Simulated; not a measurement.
# Ca (Fm-3m) as a conductor: channels at the Fermi level

Wanted: the ballistic conductance of Ca (Fm-3m) along low-index directions, as a figure of merit for narrow wires.

Calculated with an electronic-structure code; plane-wave DFT, PBE, PAW files; ballistic transport by layer matching (Landauer), zero bias.

Report form: the programs' logs are mostly left out.

### Step 1. The starting structure

The structure is cubic, space group Fm-3m (No. 225). Conventional cell: a = 5.588 Å, b = 5.588 Å, c = 5.588 Å, α = 90.00°, β = 90.00°, γ = 90.00°. Nearest to Ca lie 12 Ca at 3.95 Å.

### Step 2. Ground state

A single point of the primitive cell comes first: the pressure and the density of states show where the cell and the Fermi level stand, and the states by energy give velocity sums over the whole Fermi surface.

Contents of input.yaml:

```yaml
crystal:
  lattice:
    - [0.0, 2.7942, 2.7942]
    - [2.7942, 0.0, 2.7942]
    - [2.7942, 2.7942, 0.0]
  atoms:
    - { symbol: Ca, position: [0.0, 0.0, 0.0] }
hamiltonian:
  xc: pbe
scf:
  occupations: { method: fermi_dirac, width: 0.05 }
kpoints:
  mp_grid: { grid: [13, 13, 13] }
output:
  states_by_energy: { minimum_broadening: 0.025 }
  dos: { projected: false, e_range: [-8, 6], de: 0.05 }
  forces: true
  stress: true
  write_potential: true
  write_density: true
  volumetric_format: npy
  elf: true
```

On the command line:

```console
> dft run input.yaml --threads 4 --pin off --max-ram 15360MiB --backend cpu --events-out ev --progress --plain --runs-dir out
```

The job ended after 15 s (4 threads of Arm Neoverse V1, shared host; peak memory 0.69 GiB; 56 s of CPU time).

Numbers from this step:

```yaml
free_energy: -1816.8629 eV
energy_at_zero_smearing: -1816.8570 eV
fermi_energy: 4.715 eV
pressure: -0.5574 GPa
```

The density of states has structure finer than the step of the table below, so its rows give means over 0.5 eV, whole bins alone (the curve runs from -8 to 1.75 eV). Peaks (eV: height): -0.05: 1.75, 0.60: 3.50, 0.90: 2.96.

Cut short of the highest computed levels, where the bands run out. The density of states by energy, zero at the Fermi level; means over each step:

energy (eV), density of states (states/eV a cell) and a bar:
```
     -4.5       0.00 
     -4.0       0.02 
     -3.5       0.16 ##
     -3.0       0.26 ###
     -2.5       0.35 #####
     -2.0       0.44 ######
     -1.5       0.56 #######
     -1.0       0.77 ##########
     -0.5       0.88 ############
      0.0       1.12 ###############
      0.5       1.91 #########################
      1.0       2.27 ##############################
      1.5       1.58 #####################
```

Valence density in the ac plane of the conventional cell at fractional y = 0.000, with atoms of Ca within 0.2 Å of it. It is the smooth field of the valence electrons, not physical close to the nuclei.

Ten even steps from '_' (0.0 e/Å³) to '@' (6.4 e/Å³), each cell a mean:
```
%%==..____________________::##
--..________________________::
______________________________
______________________________
______________________________
____________--++==..__________
__________..**@@%%--__________
__________..++%%##::__________
____________..--::____________
______________________________
______________________________
______________________________
++::______________________..==
@@++..____________________--%%
```
Columns run along a (5.6 Å), rows up along c (5.6 Å), edges of the conventional cell, whose origin can differ from the input's. Atoms in or near the plane, at fractional coordinates: Ca at (0.00, 0.00), Ca at (0.50, 0.50).

Electrostatic potential energy in the ac plane of the conventional cell at fractional y = 0.000, with atoms of Ca within 0.2 Å of it. With pseudopotentials it is smooth inside the atoms' cores, unlike the true potential.

Values in eV, 14 rows by 15 columns, each cell a mean:
```
-57 -41 -13   1   5   7   8   8   8   8   6   3  -5 -28 -53
-29 -18  -4   3   6   7   8   8   8   7   6   4   0 -11 -26
 -4  -1   2   5   6   6   6   6   6   6   6   5   3   0  -3
  4   4   5   6   5   4   3   2   2   4   5   6   6   5   4
  7   7   7   6   4   0  -6 -12  -9  -3   2   5   6   7   7
  8   8   7   5   1  -9 -29 -44 -38 -17  -2   4   7   8   8
  8   8   7   5  -1 -17 -48 -60 -57 -30  -6   3   6   8   8
  8   8   7   5   0 -14 -42 -58 -52 -26  -4   3   6   8   8
  8   8   7   6   2  -5 -18 -30 -25 -10   0   4   7   7   8
  6   6   6   6   5   2  -1  -4  -3   1   4   5   6   6   6
  2   3   4   5   6   5   4   4   4   5   6   6   5   3   2
-11  -6   0   4   6   7   7   7   7   7   6   5   2  -3 -10
-44 -28  -8   2   5   7   8   8   8   8   6   4  -2 -18 -39
-60 -46 -16   0   5   7   8   8   8   8   6   3  -7 -32 -58
```
Columns run along a (5.6 Å; values clipped at the 3rd and 97th percentile), rows up along c (5.6 Å), edges of the conventional cell, whose origin can differ from the input's. Atoms in or near the plane, at fractional coordinates: Ca at (0.00, 0.00), Ca at (0.50, 0.50).

ELF in the ac plane of the conventional cell at fractional y = 0.000, with atoms of Ca within 0.2 Å of it. It is the smooth field of the valence electrons, not physical close to the nuclei.

Ten even steps from '0' (0.08) to '9' (0.85), each cell a mean:
```
996016777630389
972026666640058
210134333342002
012320000013210
555300354101455
776204999710467
775107999930377
775106999820477
665202798500466
334310121002443
000232100123100
530035555541015
994026777640179
997015777630399
```
Columns run along a (5.6 Å), rows up along c (5.6 Å), edges of the conventional cell, whose origin can differ from the input's. Atoms in or near the plane, at fractional coordinates: Ca at (0.00, 0.00), Ca at (0.50, 0.50).

The pressure of -0.56 GPa shows that this functional would shrink the cell, by an amount that the stiffness sets; the lattice is kept as given.

### Step 3. Current along the normal of (100)

The cell is set up so that its first two vectors span the (100) plane. A perfect crystal passes every channel, so the count of right-moving states at the Fermi level is the result. The mesh across the current, 18×18, is finer than the density's, because channels open and close sharply across the zone. Energies from -0.27 to 0.27 eV in steps of 0.036 eV cover the slope of the Fermi function at 300 K, so the program can form a conductance.

System of this step: Ca. The structure is cubic, space group Fm-3m (No. 225). The conventional cell has a = 5.588 Å, b = 5.588 Å, c = 5.588 Å, α = 90.00°, β = 90.00°, γ = 90.00°. Nearest to Ca lie 12 Ca at 3.95 Å. built on the (1 0 0) plane.

Contents of input.yaml:

```yaml
crystal:
  lattice:
    - [3.951595536, 0.0, 0.0]
    - [0.0, 3.951595536, 0.0]
    - [0.0, 0.0, 5.5884]
  atoms:
    - { symbol: Ca, position: [0.0, 0.0, 0.0] }
    - { symbol: Ca, position: [0.5, 0.5, 0.5] }
hamiltonian:
  xc: pbe
scf:
  occupations: { method: fermi_dirac, width: 0.05 }
kpoints:
  mp_grid: { grid: [10, 10, 7] }
output:
  transmission:
    leads: [[0, 0]]
    kmesh: [18, 18]
    e_range: [-0.27, 0.27]
    de: 0.036
```

The job ended after 94 s (4 threads; peak memory 0.41 GiB).

This step gave:

| Item | Value |
| --- | --- |
| free energy | -3633.7268 eV |
| energy at zero smearing | -3633.7156 eV |
| Fermi energy | 4.716 eV |
| cell area | 15.62 Å² |
| ballistic conductance of the lead | 6.37e14 S/m² |
| estimated errors of the lead's conductance | 0, 3.9, 0.3 % (band edges, k-mesh, distance from neutral) |
| lead conductance per cell | 1.283 G₀ |

Per spin. The open channels, zone mean, lead by energy, zero at the Fermi level:

| energy (eV) | open channels, zone mean, lead |
| --- | --- |
| -0.270 | 0.895 |
| -0.234 | 0.846 |
| -0.198 | 0.883 |
| -0.162 | 1.03 |
| -0.126 | 1.20 |
| -0.090 | 1.15 |
| -0.054 | 1.28 |
| -0.018 | 1.41 |
| 0.018 | 1.24 |
| 0.054 | 1.15 |
| 0.090 | 0.981 |
| 0.126 | 1.01 |
| 0.162 | 1.01 |
| 0.198 | 0.957 |
| 0.234 | 1.05 |
| 0.270 | 1.05 |

Open channels over k1 and k2. At -0.0180 eV from the Fermi level (the log's summary may quote the solved energy on the other side of it).

Values, 12 rows by 16 columns, each cell a mean:
```
2.00 2.00 2.00 2.00 2.00 2.00 2.00 2.00 2.00 2.00 2.00 2.00 2.00 2.00 2.00 2.00
2.00 2.00 1.78 1.33 1.33 1.78 2.00 2.00 2.00 2.00 2.00 1.70 1.33 1.33 1.85 2.00
2.00 2.00 1.67 1.00 1.00 1.00 1.00 1.00 0.70 1.00 1.00 1.00 1.00 1.00 1.78 2.00
2.00 2.00 1.89 1.37 1.00 1.00 0.48 0.33 0.04 0.33 0.56 1.00 1.00 1.44 1.93 2.00
2.00 2.00 2.00 1.56 1.00 0.33 0.00 0.00 0.00 0.00 0.00 0.44 1.00 1.67 2.00 2.00
2.00 2.00 2.00 1.56 0.63 0.11 0.00 0.00 0.00 0.00 0.00 0.15 0.70 1.67 2.00 2.00
2.00 2.00 2.00 1.56 1.00 0.33 0.00 0.00 0.00 0.00 0.00 0.44 1.00 1.67 2.00 2.00
2.00 2.00 2.00 1.56 1.00 0.78 0.15 0.00 0.00 0.00 0.22 0.81 1.00 1.67 2.00 2.00
2.00 2.00 1.67 1.00 1.00 1.00 1.00 1.00 0.41 1.00 1.00 1.00 1.00 1.00 1.78 2.00
2.00 2.00 1.67 1.00 1.00 1.44 1.67 1.67 1.67 1.67 1.67 1.37 1.00 1.00 1.78 2.00
2.00 2.00 2.00 2.00 2.00 2.00 2.00 2.00 2.00 2.00 2.00 2.00 2.00 2.00 2.00 2.00
2.00 2.00 2.00 2.00 2.00 2.00 2.00 2.00 2.00 2.00 2.00 2.00 2.00 2.00 2.00 2.00
```
Columns: k1 (b1) from -0.5 to 0.444; rows upwards: k2 (b2) from -0.5 to 0.444.

K parallel (0, 0); listed up to 1.5 Å⁻¹. Table of Im kz of the slowest decaying states by energy, zero at the Fermi level:

| energy (eV) | decay 1 (Å⁻¹) | decay 2 (Å⁻¹) | decay 3 (Å⁻¹) | decay 4 (Å⁻¹) |
| --- | --- | --- | --- | --- |
| -0.270 | 0.0944 | 0.569 | 0.612 | 1.12 |
| -0.234 | 0.104 | 0.558 | 0.606 | 1.12 |
| -0.198 | 0.112 | 0.546 | 0.600 | 1.11 |
| -0.162 | 0.120 | 0.534 | 0.594 | 1.11 |
| -0.126 | 0.126 | 0.522 | 0.588 | 1.11 |
| -0.090 | 0.132 | 0.510 | 0.582 | 1.10 |
| -0.054 | 0.138 | 0.497 | 0.576 | 1.10 |
| -0.018 | 0.143 | 0.483 | 0.570 | 1.09 |
| 0.018 | 0.147 | 0.469 | 0.563 | 1.09 |
| 0.054 | 0.151 | 0.455 | 0.557 | 1.08 |
| 0.090 | 0.155 | 0.440 | 0.551 | 1.08 |
| 0.126 | 0.158 | 0.425 | 0.544 | 1.07 |
| 0.162 | 0.160 | 0.408 | 0.538 | 1.07 |
| 0.198 | 0.162 | 0.391 | 0.531 | 1.06 |
| 0.234 | 0.164 | 0.374 | 0.525 | 1.06 |
| 0.270 | 0.166 | 0.355 | 0.518 | 1.05 |

The program's largest error estimate for it is 3.9 %, from the k-mesh.

By hand: G/A = G0 N/A = 7.748×10⁻⁵ S × 1.283 / 15.62×10⁻²⁰ m² = 0.637×10¹⁵ S/m², with N the thermal mean of the channels per spin.

### Step 4. Current along the normal of (110)

The cell is set up so that its first two vectors span the (110) plane. A perfect crystal passes every channel, so the count of right-moving states at the Fermi level is the result.

This run holds the same structure in another cell (b 3.952 → 5.588 Å, c 5.588 → 3.952 Å).

Contents of input.yaml:

```yaml
crystal:
  lattice:
    - [3.951595536, 0.0, 0.0]
    - [0.0, 5.5884, 0.0]
    - [0.0, 0.0, 3.951595536]
  atoms:
    - { symbol: Ca, position: [0.0, 0.0, 0.0] }
    - { symbol: Ca, position: [0.5, 0.5, 0.5] }
hamiltonian:
  xc: pbe
scf:
  occupations: { method: fermi_dirac, width: 0.05 }
kpoints:
  mp_grid: { grid: [10, 7, 10] }
output:
  transmission:
    leads: [[0, 0]]
    kmesh: [18, 14]
    e_range: [-0.27, 0.27]
    de: 0.036
```

Wall time 4.5 min (4 threads); peak memory 0.51 GiB; 13 min of CPU time.

This step gave:

- cell area: 22.08 Å²
- ballistic conductance of the lead: 5.84e14 S/m²
- estimated errors of the lead's conductance: 0, 7.8, 0.2 % (band edges, k-mesh, distance from neutral)
- lead conductance per cell: 1.663 G₀

Per spin. The open channels, zone mean, lead by energy, zero at the Fermi level:

| energy (eV) | open channels, zone mean, lead |
| --- | --- |
| -0.270 | 1.29 |
| -0.234 | 1.25 |
| -0.198 | 1.21 |
| -0.162 | 1.37 |
| -0.126 | 1.46 |
| -0.090 | 1.62 |
| -0.054 | 1.73 |
| -0.018 | 1.77 |
| 0.018 | 1.63 |
| 0.054 | 1.54 |
| 0.090 | 1.31 |
| 0.126 | 1.29 |
| 0.162 | 1.21 |
| 0.198 | 1.25 |
| 0.234 | 1.29 |
| 0.270 | 1.38 |

Open channels over k1 and k2. At -0.0180 eV from the Fermi level (the log's summary may quote the solved energy on the other side of it).

Ten even steps from '0' (0.00) to '9' (4.00):
```
975555555555555557
577555555555555577
007555555555555570
005755555555555750
000555550505555500
000525555555552500
000525555555552500
000525555555552500
000555550505555500
005755555555555750
007555555555555570
577555555555555577
975555555555555557
995555555555555559
```
Columns: k1 (b1) from -0.5 to 0.444; rows upwards: k2 (b2) from -0.5 to 0.429.

K parallel (0, 0); listed up to 1.5 Å⁻¹. The Im kz of the slowest decaying states by energy, zero at the Fermi level:

| energy (eV) | decay 1 (Å⁻¹) | decay 2 (Å⁻¹) | decay 3 (Å⁻¹) | decay 4 (Å⁻¹) |
| --- | --- | --- | --- | --- |
| -0.270 | 0.595 | 0.660 | 0.822 | 0.924 |
| -0.234 | 0.586 | 0.651 | 0.817 | 0.919 |
| -0.198 | 0.578 | 0.642 | 0.813 | 0.914 |
| -0.162 | 0.569 | 0.632 | 0.808 | 0.909 |
| -0.126 | 0.560 | 0.622 | 0.803 | 0.904 |
| -0.090 | 0.550 | 0.612 | 0.798 | 0.899 |
| -0.054 | 0.541 | 0.602 | 0.793 | 0.894 |
| -0.018 | 0.531 | 0.591 | 0.788 | 0.889 |
| 0.018 | 0.520 | 0.580 | 0.783 | 0.884 |
| 0.054 | 0.510 | 0.569 | 0.778 | 0.879 |
| 0.090 | 0.0343 | 0.499 | 0.557 | 0.773 |
| 0.126 | 0.0469 | 0.487 | 0.545 | 0.767 |
| 0.162 | 0.0541 | 0.475 | 0.532 | 0.762 |
| 0.198 | 0.0581 | 0.463 | 0.519 | 0.757 |
| 0.234 | 0.0593 | 0.450 | 0.506 | 0.752 |
| 0.270 | 0.0580 | 0.436 | 0.492 | 0.746 |

The ballistic conductance of the lead is 5.8e14 S/m², 8.3 % under the 6.4e14 S/m² of the last finished run, no more than the error estimates, leads' steps apart, of 3.9 and 7.8 % together.

### Step 5. Current along the normal of (111)

The cell is set up so that its first two vectors span the (111) plane. A perfect crystal passes every channel, so the count of right-moving states at the Fermi level is the result.

System of this step: Ca. Symmetry: Fm-3m, No. 225, cubic system. The conventional cell has a = 5.588 Å, b = 5.588 Å, c = 5.588 Å, α = 90.00°, β = 90.00°, γ = 90.00°. Ca has 12 Ca at 3.95 Å nearest. built on the (1 1 1) plane.

Contents of input.yaml:

```yaml
crystal:
  lattice:
    - [3.951595536, 0.0, 0.0]
    - [-1.975797768, 3.4221821196, 0.0]
    - [1.975797768, -1.1407273732, 3.2264642443]
  atoms:
    - { symbol: Ca, position: [0.0, 0.0, 0.0] }
hamiltonian:
  xc: pbe
scf:
  occupations: { method: fermi_dirac, width: 0.05 }
kpoints:
  mp_grid: { grid: [12, 12, 12] }
output:
  transmission:
    leads: [[0, 0]]
    kmesh: [22, 22]
    e_range: [-0.27, 0.27]
    de: 0.036
```

The job ended after 29 s (4 threads; peak memory 0.36 GiB; 96 s of CPU time).

This step gave:

- free energy: -1816.8620 eV
- energy at zero smearing: -1816.8559 eV
- Fermi energy: 4.714 eV
- cell area: 13.52 Å²
- ballistic conductance of the lead: 5.81e14 S/m²
- estimated errors of the lead's conductance: 0, 3, 0.1 % (band edges, k-mesh, distance from neutral)
- lead conductance per cell: 1.015 G₀

Per spin. Table of open channels, zone mean, lead by energy, zero at the Fermi level:

| energy (eV) | open channels, zone mean, lead |
| --- | --- |
| -0.270 | 0.781 |
| -0.234 | 0.769 |
| -0.198 | 0.694 |
| -0.162 | 0.752 |
| -0.126 | 0.864 |
| -0.090 | 1 |
| -0.054 | 1.11 |
| -0.018 | 1.07 |
| 0.018 | 0.988 |
| 0.054 | 0.950 |
| 0.090 | 0.901 |
| 0.126 | 0.752 |
| 0.162 | 0.777 |
| 0.198 | 0.752 |
| 0.234 | 0.814 |
| 0.270 | 0.864 |

Open channels over k1 and k2. At -0.0180 eV from the Fermi level (the log's summary may quote the solved energy on the other side of it).

Ten even steps from '_' (0.00) to '@' (3.00):
```
--------------------------------------------
--------------------------------********----
--------------------------------****@@****--
----------------------------------**@@@@**--
----------__----------__------------******--
--------------------------------------****--
--------------------------------------------
--------------------------------------------
--------------------------------------------
--------------------------------------------
----------__----------------------__--------
--------------------------------------------
--------------------------------------------
--------------------------------------------
--------------------------------------------
----****------------------------------------
----******------------__----------__--------
----**@@@@**--------------------------------
----****@@****------------------------------
------********------------------------------
--------------------------------------------
--------------------------------------------
```
Columns: k1 (b1) from -0.5 to 0.455; rows upwards: k2 (b2) from -0.5 to 0.455.

K parallel (0, 0); listed up to 1.5 Å⁻¹. Im kz of the slowest decaying states against energy, zero at the Fermi level:

| energy (eV) | decay 1 (Å⁻¹) | decay 2 (Å⁻¹) | decay 3 (Å⁻¹) | decay 4 (Å⁻¹) |
| --- | --- | --- | --- | --- |
| -0.270 | 0.0496 | 0.865 | 0.896 | 0.989 |
| -0.234 | 0.0387 | 0.859 | 0.891 | 0.983 |
| -0.198 | 0.0204 | 0.853 | 0.886 | 0.977 |
| -0.162 | 0.846 | 0.880 | 0.972 | 1.18 |
| -0.126 | 0.840 | 0.875 | 0.966 | 1.18 |
| -0.090 | 0.834 | 0.870 | 0.959 | 1.18 |
| -0.054 | 0.828 | 0.864 | 0.953 | 1.17 |
| -0.018 | 0.822 | 0.859 | 0.947 | 1.17 |
| 0.018 | 0.815 | 0.853 | 0.941 | 1.17 |
| 0.054 | 0.809 | 0.847 | 0.935 | 1.17 |
| 0.090 | 0.803 | 0.842 | 0.928 | 1.16 |
| 0.126 | 0.797 | 0.836 | 0.922 | 1.16 |
| 0.162 | 0.790 | 0.830 | 0.915 | 1.16 |
| 0.198 | 0.784 | 0.825 | 0.909 | 1.16 |
| 0.234 | 0.778 | 0.819 | 0.902 | 1.16 |
| 0.270 | 0.772 | 0.813 | 0.895 | 1.15 |

The ballistic conductance of the lead is 5.8e14 S/m², 0.39 % under the 5.8e14 S/m² of the last finished run, within the error estimates, leads' steps apart, of 7.8 and 3 %.

[end of part 1 of 2]

[Logs are printed without paths, hosts, clocks, repeated set-up lines and the standing remarks that a program may print on its own settings, such as how far it seeks lower states.]

[Hosts, paths, dates, database ids (printed as entryN), source tags and the programs' standing remarks are cut or masked in the printed files.]
